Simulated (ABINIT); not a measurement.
**InSe (P6_3/mmc): zone-centre phonons**

Aim: the zone-centre modes of InSe (P6_3/mmc).

Calculated with ABINIT 10.8.3; DFT LDA, scalar-relativistic, plane waves, HGH norm-conserving pseudopotentials.

The database entry behind the starting cell differs from later determinations by our own check (c about 1.7 % long), so it need not match the best structure at ambient conditions.

**1. The starting structure**

Symmetry: P6_3/mmc, No. 194, hexagonal system. The conventional cell has a = 4.050 Å, b = 4.050 Å, c = 16.930 Å, α = 90.00°, β = 90.00°, γ = 120.00°. Nearest to In lie 3 Se at 2.52 Å. Nearest to Se lie 3 In at 2.52 Å. Farther neighbours and most contacts between anions are not listed.

Structure file:

```xyz
8
Lattice="4.0500 0.0000 0.0000 -2.0250 3.5074 0.0000 0.0000 0.0000 16.9300" Properties=species:S:1:pos:R:3 pbc="T T T"
In    0.0000    2.3383    2.6580
In    2.0250    1.1691   11.1230
In    0.0000    2.3383    5.8070
In    2.0250    1.1691   14.2720
Se    0.0000    2.3383   10.1919
Se    2.0250    1.1691    1.7269
Se    0.0000    2.3383   15.2031
Se    2.0250    1.1691    6.7381
```

**2. A first look**

A first run with smearing and empty bands tells whether the crystal has a gap, which decides between fixed occupations and smearing later on.

probe.abi reads:

```
# ground state
tolvrs 1.0d-08
prtden 1
prtwf 1

# basis, mesh and filling
ecut 20.0
ixc 7
ngkpt 6 6 1
nshiftk 1
shiftk 0.0 0.0 0.0
istwfk *1
occopt 7
tsmear 0.005
nband 26
nstep 100
diemac 9.0
prtebands 0
prtgsr 0
useylm 1

# cell and atoms
acell 3*1.0 Angstrom
rprim 
    4.05 0.0 0.0
    -2.025 3.507402885 0.0
    0.0 0.0 16.93
ntypat 2
znucl 49 34
natom 8
typat 1 1 1 1 2 2 2 2
xred 
    1/3 2/3 0.1570000000
    2/3 1/3 0.6570000000
    1/3 2/3 0.3430000000
    2/3 1/3 0.8430000000
    1/3 2/3 0.6020000000
    2/3 1/3 0.1020000000
    1/3 2/3 0.8980000000
    2/3 1/3 0.3980000000
pp_dirpath "./pseudo"
pseudos "In.hgh, Se.hgh"
```

Started as:

```console
OMP_NUM_THREADS=1 mpirun -n 7 abinit probe.abi > probe.log
```

Numbers of over 12 decimals in the logs are rounded to 6 here.

probe.abo, the main output file:

```text
[banners, grids, parts of the stress and lines that vanish by symmetry left out]
- input  file    -> probe.abi
- output file    -> probe.abo
- root for input  files -> probei
[...]
Symmetries : space group P6_3/m m c (#194); Bravais hP (primitive hexag.)
[...]
mpw =        6983          nfft =      138240          nkpt =           7
[...]
== DATASET  1 ==================================================================
[...]
cutoff_energies: {ecut:  20.0, pawecutdg:  -1.0, }
[...]
Exchange-correlation functional for the present dataset will be:
  LDA: Perdew-Wang 92 LSD fit to Ceperley-Alder data - ixc=7
[...]
ETOT  1  -46.208275295112    -4.621E+01 1.032E-02 1.309E+03
 ETOT  2  -46.322854775085    -1.146E-01 6.086E-04 1.896E+01
 ETOT  3  -46.324715542839    -1.861E-03 1.287E-04 1.505E+01
 ETOT  4  -46.325663650388    -9.481E-04 5.574E-05 1.362E-01
 ETOT  5  -46.325675281413    -1.163E-05 1.190E-05 1.059E-02
[...]
ETOT  9  -46.325676326761    -3.255E-11 1.406E-06 1.994E-08
 ETOT 10  -46.325676326762    -6.040E-13 2.669E-06 2.883E-10
 At SCF step   10       vres2   =  2.88E-10 < tolvrs=  1.00E-08 =>converged.
[...]
sigma(1 1)= -5.79249865E-05  sigma(3 2)=  0.00000000E+00
  sigma(2 2)= -5.79249862E-05  sigma(3 1)=  0.00000000E+00
  sigma(3 3)=  1.12453233E-04  sigma(2 1)=  0.00000000E+00
[...]
convergence: {deltae: -6.040E-13, res2:  2.883E-10, residm:  2.669E-06, diffor: null, }
etotal    :  -4.63256763E+01
[...]
sigma(1 1)= -5.79249865E-05  sigma(3 2)=  0.00000000E+00
  sigma(2 2)= -5.79249862E-05  sigma(3 1)=  0.00000000E+00
  sigma(3 3)=  1.12453233E-04  sigma(2 1)=  0.00000000E+00
[...]
- sigma(1 1)= -1.70421194E+00  sigma(3 2)=  0.00000000E+00
- sigma(2 2)= -1.70421193E+00  sigma(3 1)=  0.00000000E+00
- sigma(3 3)=  3.30848835E+00  sigma(2 1)=  0.00000000E+00
[...]
fcart     -1.0554714727E-28 -4.6718883320E-28  4.6809931929E-02
           strten     -5.7924986476E-05 -5.7924986211E-05  1.1245323334E-04
================================================================================

[key lines of the parts left out:]
pressure_GPa:   3.3312E-02
```

It took 8.9 s on 7 MPI ranks of Arm Neoverse V1, shared host; 62 s of CPU time.

Read from the output:

- volume per atom: 30.06 Å³
- pressure: 0.03331 GPa
- gap on the k-mesh: 0 eV

No gap opens on this mesh, so smearing is kept; the printed pressure holds the stress of the finite basis too.

**3. Relaxation**

The harmonic expansion needs vanishing forces, and a free crystal bears no stress, so cell and atoms are brought to rest. Stress is more sensitive to the basis than forces are: the last 3 Ha under the cutoff are smoothed with ecutsm, and the cutoff is raised above that of the later runs.

relax.abi reads:

```
# relaxation
ionmov 2
optcell 2
dilatmx 1.08
ntime 40
tolmxf 1.0d-05
tolvrs 1.0d-14
prtwf 0
prtden 0
chksymtnons 0

# basis, mesh and filling
ecut 26.0
ecutsm 3.0
ixc 7
ngkpt 6 6 2
nshiftk 1
shiftk 0.0 0.0 0.0
istwfk *1
occopt 7
tsmear 0.01
nband 26
nstep 100
diemac 1000000.0
prtebands 0
prtgsr 0
useylm 1

# cell and atoms
acell 3*1.0 Angstrom
rprim 
    4.05 0.0 0.0
    -2.025 3.507402885 0.0
    0.0 0.0 16.93
ntypat 2
znucl 49 34
natom 8
typat 1 1 1 1 2 2 2 2
xred 
    1/3 2/3 0.1570000000
    2/3 1/3 0.6570000000
    1/3 2/3 0.3430000000
    2/3 1/3 0.8430000000
    1/3 2/3 0.6020000000
    2/3 1/3 0.1020000000
    1/3 2/3 0.8980000000
    2/3 1/3 0.3980000000
pp_dirpath "./pseudo"
pseudos "In.hgh, Se.hgh"
```

Started as:

```console
OMP_NUM_THREADS=1 mpirun -n 14 abinit relax.abi > relax.log
```

relax.abo, the main output file:

```text
[banners, grids, parts of the stress and lines that vanish by symmetry left out]
- input  file    -> relax.abi
- output file    -> relax.abo
- root for input  files -> relaxi
[...]
Symmetries : space group P6_3/m m c (#194); Bravais hP (primitive hexag.)
[...]
mpw =       13040          nfft =      256000          nkpt =          14
[...]
== DATASET  1 ==================================================================
[...]
cutoff_energies: {ecut:  26.0, pawecutdg:  -1.0, }
[...]
Exchange-correlation functional for the present dataset will be:
  LDA: Perdew-Wang 92 LSD fit to Ceperley-Alder data - ixc=7
[...]
ETOT  1  -46.216086499474    -4.622E+01 1.492E-02 2.410E+03
 ETOT  2  -46.323477533938    -1.074E-01 3.298E-03 3.635E+02
 ETOT  3  -46.333208402104    -9.731E-03 6.486E-04 6.623E+01
 ETOT  4  -46.335041204975    -1.833E-03 5.598E-04 3.310E+00
 ETOT  5  -46.335122263992    -8.106E-05 8.221E-05 3.459E-01
[...]
At SCF step   14       vres2   =  3.86E-15 < tolvrs=  1.00E-14 =>converged.
[...]
sigma(1 1)= -8.14292780E-05  sigma(3 2)=  0.00000000E+00
  sigma(2 2)= -8.14292777E-05  sigma(3 1)=  0.00000000E+00
  sigma(3 3)=  8.91944777E-05  sigma(2 1)=  0.00000000E+00
[...]
convergence: {deltae: -2.636E-12, res2:  3.865E-15, residm:  1.680E-05, diffor: null, }
etotal    :  -4.63351324E+01
[...]
ETOT  1  -46.322137363131    -4.632E+01 1.824E-02 6.601E+02
[...]
At SCF step   13       vres2   =  3.77E-15 < tolvrs=  1.00E-14 =>converged.
[...]
sigma(1 1)= -3.91722444E-05  sigma(3 2)=  0.00000000E+00
  sigma(2 2)= -3.91722441E-05  sigma(3 1)=  0.00000000E+00
  sigma(3 3)=  9.22319657E-05  sigma(2 1)=  0.00000000E+00
[...]
convergence: {deltae:  5.045E-13, res2:  3.767E-15, residm:  3.828E-09, diffor: null, }
etotal    :  -4.63464756E+01
[...]
ETOT  1  -45.152682972693    -4.515E+01 3.638E+00 3.197E+04
[...]
At SCF step   14       vres2   =  2.29E-15 < tolvrs=  1.00E-14 =>converged.
[...]
sigma(1 1)=  1.62501590E-04  sigma(3 2)=  0.00000000E+00
  sigma(2 2)=  1.62501590E-04  sigma(3 1)=  0.00000000E+00
  sigma(3 3)=  6.14738662E-05  sigma(2 1)=  0.00000000E+00
[...]
convergence: {deltae:  1.634E-13, res2:  2.285E-15, residm:  5.838E-04, diffor: null, }
etotal    :  -4.63790825E+01
[...]
ETOT  1  -46.357892930191    -4.636E+01 3.948E+00 6.231E+02
[...]
At SCF step   13       vres2   =  4.55E-15 < tolvrs=  1.00E-14 =>converged.
[...]
sigma(1 1)=  1.22293406E-04  sigma(3 2)=  0.00000000E+00
  sigma(2 2)=  1.22293406E-04  sigma(3 1)=  0.00000000E+00
  sigma(3 3)=  6.64597100E-05  sigma(2 1)=  0.00000000E+00
[...]
convergence: {deltae: -3.908E-13, res2:  4.553E-15, residm:  4.304E-08, diffor: null, }
etotal    :  -4.63821510E+01
[...]
ETOT  1  -46.382866757865    -4.638E+01 1.917E-02 2.286E+01
[...]
sigma(1 1)=  9.56171275E-05  sigma(3 2)=  0.00000000E+00
  sigma(2 2)=  9.56171278E-05  sigma(3 1)=  0.00000000E+00
[...]
convergence: {deltae: -3.766E-13, res2:  1.215E-15, residm:  2.503E-10, diffor: null, }
etotal    :  -4.63845427E+01
[...]
ETOT  1  -46.320142825947    -4.632E+01 2.618E+00 1.621E+03
[...]
convergence: {deltae: -1.307E-12, res2:  5.241E-15, residm:  6.743E-08, diffor: null, }
etotal    :  -4.63893548E+01
[...]
ETOT  1  -46.382717133567    -4.638E+01 2.395E-02 1.912E+02
[...]
convergence: {deltae:  6.466E-13, res2:  3.463E-15, residm:  2.264E-08, diffor: null, }
etotal    :  -4.63897870E+01
[...]
ETOT  1  -46.385303806281    -4.639E+01 8.829E+01 1.325E+02
[...]
convergence: {deltae: -9.948E-14, res2:  3.557E-15, residm:  6.044E-02, diffor: null, }
etotal    :  -4.63901311E+01
[...]
ETOT  1  -46.382651305840    -4.638E+01 5.897E-05 2.206E+02
[...]
convergence: {deltae:  1.492E-13, res2:  6.185E-15, residm:  1.064E-06, diffor: null, }
etotal    :  -4.63906101E+01
[...]
ETOT  1  -46.386896535025    -4.639E+01 2.541E+00 1.141E+02
[...]
convergence: {deltae: -4.405E-13, res2:  4.166E-15, residm:  1.477E-03, diffor: null, }
etotal    :  -4.63910056E+01
[...]
convergence: {deltae: -1.343E-12, res2:  1.924E-16, residm:  3.016E-06, diffor: null, }
etotal    :  -4.63911361E+01
[...]
convergence: {deltae: -1.307E-12, res2:  7.416E-15, residm:  1.869E-10, diffor: null, }
etotal    :  -4.63911525E+01
[...]
convergence: {deltae: -4.974E-13, res2:  3.270E-15, residm:  3.606E-10, diffor: null, }
etotal    :  -4.63911551E+01
[...]
convergence: {deltae:  7.674E-13, res2:  4.279E-15, residm:  3.387E-08, diffor: null, }
etotal    :  -4.63911655E+01
[...]
ETOT  1  -46.391148631143    -4.639E+01 6.967E-04 7.839E-01
[...]
convergence: {deltae:  5.542E-13, res2:  2.231E-15, residm:  4.959E-07, diffor: null, }
etotal    :  -4.63911840E+01
[...]
ETOT  1  -46.390523640948    -4.639E+01 8.209E-04 1.822E+01
[...]
convergence: {deltae:  5.258E-13, res2:  3.658E-15, residm:  2.342E-09, diffor: null, }
etotal    :  -4.63912164E+01
[...]
ETOT  1  -46.389595748729    -4.639E+01 7.752E-02 4.464E+01
[...]
convergence: {deltae:  6.111E-13, res2:  8.372E-15, residm:  2.680E-08, diffor: null, }
etotal    :  -4.63912436E+01
[...]
ETOT  1  -46.390530953758    -4.639E+01 5.920E-01 2.000E+01
[...]
convergence: {deltae: -8.242E-13, res2:  5.297E-15, residm:  5.629E-05, diffor: null, }
etotal    :  -4.63912554E+01
[...]
ETOT  1  -46.391229637926    -4.639E+01 5.743E-07 7.758E-01
[...]
At SCF step   11       vres2   =  5.88E-16 < tolvrs=  1.00E-14 =>converged.
[...]
sigma(2 2)=  1.40069865E-09  sigma(3 1)=  0.00000000E+00
  sigma(3 3)= -5.43815842E-08  sigma(2 1)=  0.00000000E+00
[...]
convergence: {deltae: -2.665E-12, res2:  5.882E-16, residm:  1.440E-08, diffor: null, }
etotal    :  -4.63912573E+01
[...]
ETOT  1  -46.391257048451    -4.639E+01 1.225E-07 7.792E-03
[...]
ETOT  9  -46.391257354232     1.208E-13 4.584E-08 4.645E-14
 ETOT 10  -46.391257354232    -2.487E-13 2.139E-09 7.588E-16
 At SCF step   10       vres2   =  7.59E-16 < tolvrs=  1.00E-14 =>converged.
[...]
sigma(1 1)=  4.22551563E-09  sigma(3 2)=  0.00000000E+00
  sigma(2 2)=  4.22585501E-09  sigma(3 1)=  0.00000000E+00
  sigma(3 3)= -3.04474968E-10  sigma(2 1)=  0.00000000E+00
[...]
convergence: {deltae: -2.487E-13, res2:  7.588E-16, residm:  2.139E-09, diffor: null, }
etotal    :  -4.63912574E+01
[...]
At Broyd/MD step  20, gradients are converged :
[...]
sigma(1 1)=  4.22551563E-09  sigma(3 2)=  0.00000000E+00
  sigma(2 2)=  4.22585501E-09  sigma(3 1)=  0.00000000E+00
  sigma(3 3)= -3.04474968E-10  sigma(2 1)=  0.00000000E+00
[...]
- sigma(1 1)=  1.24318962E-04  sigma(3 2)=  0.00000000E+00
- sigma(2 2)=  1.24328947E-04  sigma(3 1)=  0.00000000E+00
- sigma(3 3)= -8.95796283E-06  sigma(2 1)=  0.00000000E+00
[...]
fcart      1.8187151752E-29  1.7850606833E-28 -3.5730355895E-07
           strten      4.2255156312E-09  4.2258550092E-09 -3.0447496781E-10
================================================================================

[key lines of the parts left out:]
pressure_GPa:  -7.9897E-05
Total energy (etotal) [Ha]= -4.63912573542320E+01
```

Elapsed: 6.1 min, on 14 MPI ranks; 86 min of CPU time.

The steps of the relaxation:

```
step  energy less that of the first step (eV)  largest force (eV/Å)  volume (Å³)
   1                                   0.0000                2.3844       240.49
   2                                  -0.3087                2.1417       241.02
   3                                  -1.1959                0.4117       240.43
   4                                  -1.2794                0.1956       238.46
   5                                  -1.3445                0.3017       234.81
   6                                  -1.4755                0.3400       221.25
   7                                  -1.4872                0.2589       220.39
   8                                  -1.4966                0.1707       220.05
   9                                  -1.5096                0.2253       219.48
  10                                  -1.5204                0.1863       218.90
  11                                  -1.5239                0.0751       218.73
  12                                  -1.5244                0.0206       218.75
  13                                  -1.5245                0.0250       218.74
  14                                  -1.5247                0.0368       218.65
  15                                  -1.5252                0.0471       218.38
  16                                  -1.5261                0.0576       217.75
  17                                  -1.5269                0.0487       217.07
  18                                  -1.5272                0.0192       216.79
  19                                  -1.5272                0.0016       216.81
  20                                  -1.5272                0.0001       216.83
```

```
conventional cell, symmetrised  before   after  change
                         a (Å)   4.050   3.917  -3.3 %
                         b (Å)   4.050   3.917  -3.3 %
                         c (Å)  16.930  16.316  -3.6 %
              volume (Å³/atom)   30.06   27.10  -9.8 %
```

The atoms that moved most (Å, as changes of fractional coordinates times the final cell):

```
atom     dx     dy      dz  length
 In2  0.000  0.000   0.184   0.184
 In3  0.000  0.000  -0.184   0.184
 In4  0.000  0.000  -0.184   0.184
 In1  0.000  0.000   0.184   0.184
 Se8  0.000  0.000   0.156   0.156
 Se7  0.000  0.000   0.156   0.156
 Se5  0.000  0.000  -0.156   0.156
 Se6  0.000  0.000  -0.156   0.156
```

Final coordinates:

```xyz
8
Lattice="3.9173 0.0000 0.0000 -1.9586 3.3925 0.0000 0.0000 0.0000 16.3162" Properties=species:S:1:pos:R:3 pbc="T T T"
In    0.0000    2.2616    2.7456
In    1.9586    1.1308   10.9037
In    0.0000    2.2616    5.4125
In    1.9586    1.1308   13.5706
Se    0.0000    2.2616    9.6666
Se    1.9586    1.1308    1.5084
Se    0.0000    2.2616   14.8078
Se    1.9586    1.1308    6.6497
```

Numbers from this step:

```
volume per atom   : 27.10 Å³
pressure          : -7.99e-5 GPa
gap on the k-mesh : 0.6376 eV
```

The volume changes by -9.8 % in this run and stands -9.8 % from the first cell.

**4. Self-consistent run for the response**

The response is built on these wavefunctions, so the potential is converged far more tightly than an energy would need. Smearing stays on, as the first look found no gap above 0.3 eV.

gs.abi reads:

```
# ground state
tolvrs 1.0d-16
prtden 1
prtwf 1

# basis, mesh and filling
ecut 20.0
ixc 7
ngkpt 6 6 2
nshiftk 1
shiftk 0.0 0.0 0.0
istwfk *1
occopt 7
tsmear 0.01
nband 26
nstep 100
diemac 1000000.0
prtebands 0
prtgsr 0
useylm 1

# cell and atoms
acell 3*1.0 Angstrom
rprim 
    3.917288722 0.0 0.0
    -1.958644361 3.392471548 0.0
    0.0 0.0 16.31622544
ntypat 2
znucl 49 34
natom 8
typat 1 1 1 1 2 2 2 2
xred 
    1/3 2/3 0.1682762664
    2/3 1/3 0.6682762664
    1/3 2/3 0.3317237336
    2/3 1/3 0.8317237336
    1/3 2/3 0.5924507438
    2/3 1/3 0.0924507438
    1/3 2/3 0.9075492562
    2/3 1/3 0.4075492562
pp_dirpath "./pseudo"
pseudos "In.hgh, Se.hgh"
```

Started as:

```console
OMP_NUM_THREADS=1 mpirun -n 14 abinit gs.abi > gs.log
```

gs.abo, the main output file:

```text
[banners, grids, parts of the stress and lines that vanish by symmetry left out]
- input  file    -> gs.abi
- output file    -> gs.abo
- root for input  files -> gsi
[...]
Symmetries : space group P6_3/m m c (#194); Bravais hP (primitive hexag.)
[...]
mpw =        6293          nfft =      115200          nkpt =          14
[...]
== DATASET  1 ==================================================================
[...]
cutoff_energies: {ecut:  20.0, pawecutdg:  -1.0, }
[...]
Exchange-correlation functional for the present dataset will be:
  LDA: Perdew-Wang 92 LSD fit to Ceperley-Alder data - ixc=7
[...]
ETOT  1  -46.203022352725    -4.620E+01 1.129E-02 1.983E+03
 ETOT  2  -46.375581763187    -1.726E-01 8.672E-03 8.966E+01
 ETOT  3  -46.379885241178    -4.303E-03 1.144E-03 4.450E+01
 ETOT  4  -46.382879397827    -2.994E-03 3.288E-04 1.723E+00
 ETOT  5  -46.382982369561    -1.030E-04 1.581E-04 6.822E-02
[...]
ETOT 14  -46.382987130027     1.265E-12 3.089E-05 1.124E-15
 ETOT 15  -46.382987130027    -6.324E-13 2.883E-05 3.368E-17
 At SCF step   15       vres2   =  3.37E-17 < tolvrs=  1.00E-16 =>converged.
[...]
sigma(1 1)=  2.57699225E-05  sigma(3 2)=  0.00000000E+00
  sigma(2 2)=  2.57699217E-05  sigma(3 1)=  0.00000000E+00
  sigma(3 3)=  2.65217849E-05  sigma(2 1)=  0.00000000E+00
[...]
convergence: {deltae: -6.324E-13, res2:  3.368E-17, residm:  2.883E-05, diffor: null, }
etotal    :  -4.63829871E+01
[...]
sigma(1 1)=  2.57699225E-05  sigma(3 2)=  0.00000000E+00
  sigma(2 2)=  2.57699217E-05  sigma(3 1)=  0.00000000E+00
  sigma(3 3)=  2.65217849E-05  sigma(2 1)=  0.00000000E+00
[...]
- sigma(1 1)=  7.58177297E-01  sigma(3 2)=  0.00000000E+00
- sigma(2 2)=  7.58177272E-01  sigma(3 1)=  0.00000000E+00
- sigma(3 3)=  7.80297851E-01  sigma(2 1)=  0.00000000E+00
[...]
fcart      1.8187151743E-27  1.8900642514E-27  8.3347916838E-05
           strten      2.5769922543E-05  2.5769921684E-05  2.6521784893E-05
================================================================================

[key lines of the parts left out:]
pressure_GPa:  -7.6555E-01
```

Elapsed: 12 s, on 14 MPI ranks; 2.8 min of CPU time.

Read from the output:

| Item | Value |
| --- | --- |
| pressure | -0.7656 GPa |
| gap on the k-mesh | 0.6348 eV |

The cell stands at -0.77 GPa: the relaxation ran with a smoothed and higher cutoff, and the difference is a stress of the finite basis.

(Continued in part 2 of 3.)

[Host names and launcher messages were left out of these logs when they were recorded.]

[Logs are printed without paths, hosts, clocks, repeated set-up lines and the standing remarks that a program may print on its own settings, such as how far it seeks lower states.]

[Hosts, paths, dates, database ids (printed as entryN), source tags and the programs' standing remarks are cut or masked in the printed files.]
